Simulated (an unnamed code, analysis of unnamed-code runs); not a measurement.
# Migration in MgF2 (P4_2/mnm): H_i hop between interstitial places, charge 0, part 2 of 3

How high is the barrier when H changes place in MgF2 (P4_2/mnm)? The case: H_i hop between interstitial places, charge 0, in a cell of 72 host atoms with 1 H put in.

unnamed code; plane-wave PAW DFT, PBEsol; nudged elastic band between two relaxed defect structures; PAW set soft_1.

So far: Starting point; Relaxation of the start point, charge 0.

### 3. Relaxation of the end point, charge 0

Level of this step: plane-wave PAW DFT, PBEsol; relaxation of all atoms of a defect supercell; PAW set soft_1 (unnamed code).

The end point is relaxed in the same cell and settings, so that the two energies compare. Atoms more than 3.2 Å from the middle of the hop start where the first relaxation left them, the nearer ones on or close to their ideal places, with small random displacements.

Input file q0_M1.end/input.yaml:

```yaml
crystal:
  lattice:
    - [9.27873723, 0.0, 0.0]
    - [0.0, 9.27873723, 0.0]
    - [0.0, 0.0, 9.19092355]
  atoms:
    - { symbol: Mg, position: [0.25, 0.25, 0.16666667] }
    - { symbol: Mg, position: [0.0, 0.0, 0.0] }
[... 2 atom lines left out ...]
    - { symbol: F, position: [0.15173131, 0.15173131, 0.0] }
    - { symbol: F, position: [0.09826869, 0.40173131, 0.16666667] }
[... 4 atom lines left out ...]
    - { symbol: F, position: [0.15173131, 0.15173131, 0.33333333] }
[... 8 atom lines left out ...]
    - { symbol: Mg, position: [0.0, 0.5, 0.0] }
[... 5 atom lines left out ...]
    - { symbol: Mg, position: [0.0, 0.5, 0.33333333] }
[... 10 atom lines left out ...]
    - { symbol: Mg, position: [0.75, 0.25, 0.16666667] }
[... 1 atom line left out ...]
    - { symbol: F, position: [0.84826869, 0.34826869, 0.0] }
    - { symbol: F, position: [0.90173131, 0.09826869, 0.16666667] }
[... 4 atom lines left out ...]
    - { symbol: F, position: [0.84826869, 0.34826869, 0.33333333] }
[... 27 atom lines left out ...]
    - { symbol: H, position: [0.0388, 0.3097, 0.0046] }
basis:
  ecutwfc: 420
  xc_grid: 2
hamiltonian:
  xc: pbesol
  pseudopotentials: { kind: paw, paw: { folder: soft_1 }, xc_functional: pbe }
kpoints:
  mp_grid: { grid: [1, 1, 1], shift: [0.25, 0.25, 0.25] }
magnetization:
  spin_polarized: true
  initial_magnetization: 1
  spin_locking: { lock_magnetization: hard }
scf:
  occupations: { method: fixed }
  max_iter: 120
output:
  forces: true
relax:
  f_tol: 0.02
  max_steps: 70
  random_displacement: { amplitude: 0.01, seed: 3549 }
```

The run is started by

```bash
$ dft run input.yaml --threads 4 --pin off --max-ram 8478MiB --backend cpu --events-out ev --progress --plain --runs-dir out
```

Numbers of over 12 decimals in the logs are rounded to 6 here.

The log of the run:

```text
[...]
Crystal: 73 atoms, lattice volume = 791.292 Å³
Basis set: ecut = 420 eV, 15483 PW (Γ), exchange–correlation on 128×128×128 points (8 copies of the dense FFT grid, shifted against one another)
Bands: 362, of which v1, the nominal top of the filled ones, is band 289 counted from 1 (288 counted from 0)
Symmetry: 1 space group operations
k-points: 1
[...]
Starting moments: Σ|m| = 1 μB on 73 of 73 sites
[...]
SCF iter   1: F=—  HF=-84468.093549 eV  |F-HF|=—  |Δ(HF+E_count)|=         —  Δρ=5.97e-2 (↑5.87e-2 ↓5.97e-2)  dr2=7.35e1  dr2_m=4.07e-1  M=1.000 μB ∫|m|=1.058 μB  β_m=0.30  ethr=3.10e-3  ⟨swp⟩=5.0  Hψ=2144  notcnv=0  defer=140
[...]
max |Σ_I F_I| component: 5.45e-5 eV/Å
--- Relaxed structure (5 steps of the walk, 5 accepted, 0 SCFs on fresh bases) ---
  F+E_penalty+E_count = -84443.39272560 eV   max|allowed force component| = 7.103e-3 eV/Å
  atoms:
    - { symbol: Mg, position: [0.253666, 0.250094, 0.167127] }
    - { symbol: Mg, position: [0.001665, -0.001796, -0.000158] }
    [... 2 atoms left out ...]
    - { symbol: F, position: [0.173556, 0.133410, -0.000214] }
    - { symbol: F, position: [0.101414, 0.404185, 0.167354] }
    [... 4 atoms left out ...]
    - { symbol: F, position: [0.152502, 0.151564, 0.331777] }
    [... 8 atoms left out ...]
    - { symbol: Mg, position: [-0.000409, 0.503123, -0.000141] }
    [... 16 atoms left out ...]
    - { symbol: Mg, position: [0.747517, 0.251329, 0.167083] }
    [... 1 atom left out ...]
    - { symbol: F, position: [0.827855, 0.367621, -0.000213] }
    - { symbol: F, position: [0.900186, 0.097703, 0.166986] }
    [... 4 atoms left out ...]
    - { symbol: F, position: [0.848636, 0.349916, 0.331776] }
    [... 27 atoms left out ...]
    - { symbol: H, position: [0.001836, 0.251659, 0.001192] }
[key lines of the parts left out:]
SCF converged after 8 iterations
Magnetization: 1.0000 μB (289.0000 up, 288.0000 down)
Free energy (F): -84443.392726 eV
Fermi energy:    5.474875 (↑ 5.474875, ↓ 2.133017) eV
```

Run time: 2 min. Hardware: 4 threads of Arm Neoverse V2, shared host; peak memory 2.6 GiB; 8 min of CPU time.

Step by step:

| step | energy less that of the first step (eV) | largest force component (eV/Å) |
| --- | --- | --- |
| 1 | 0.0000 | 1.2926 |
| 2 | -0.4648 | 0.6694 |
| 3 | -0.6350 | 0.2160 |
| 4 | -0.6887 | 0.0545 |
| 5 | -0.6952 | 0.0071 |

The atoms that moved most (Å, from the sites as typed, ahead of the random displacement):

```csv
atom,dx,dy,dz,length
H73,-0.344,-0.538,-0.031,0.639
F5,0.202,-0.169,-0.002,0.263
F39,-0.190,0.180,-0.002,0.262
F16,0.063,0.036,-0.019,0.075
F54,-0.051,-0.022,-0.020,0.059
F70,0.029,0.039,0.002,0.049
F48,0.036,0.021,-0.021,0.046
F4,0.031,0.020,0.026,0.045
```

Neighbours of H73 at the end:

```
atom  distance (Å)
  F5         1.935
 F39         1.940
  F6         2.278
 F18         2.290
 F40         2.292
 F52         2.304
Mg20         2.333
 Mg2         2.352
```

Numbers from this step:

```yaml
free_energy: -84443.3927 eV
total_moment: 1 μB
integral_of_the_absolute_spin_density: 1.037 μB
spin_contamination: 0.001751
r_m_s_move_of_the_farther_half_of_the_atoms: 0.01669 Å
largest_move_from_the_ideal_geometry_of_this_structure_a_common_shift_of_the_far_atoms_taken_out: 0.6472 Å
```

The relaxation gained 0.695 eV and ended with a largest force component of 0.0071 eV/Å. The end lies 0.017 eV below the start.

[end of part 2 of 3]

[Logs are printed without paths, hosts, clocks, repeated set-up lines and the standing remarks that a program may print on its own settings, such as how far it seeks lower states.]

[Hosts, paths, dates, database ids (printed as entryN), source tags and the programs' standing remarks are cut or masked in the printed files.]
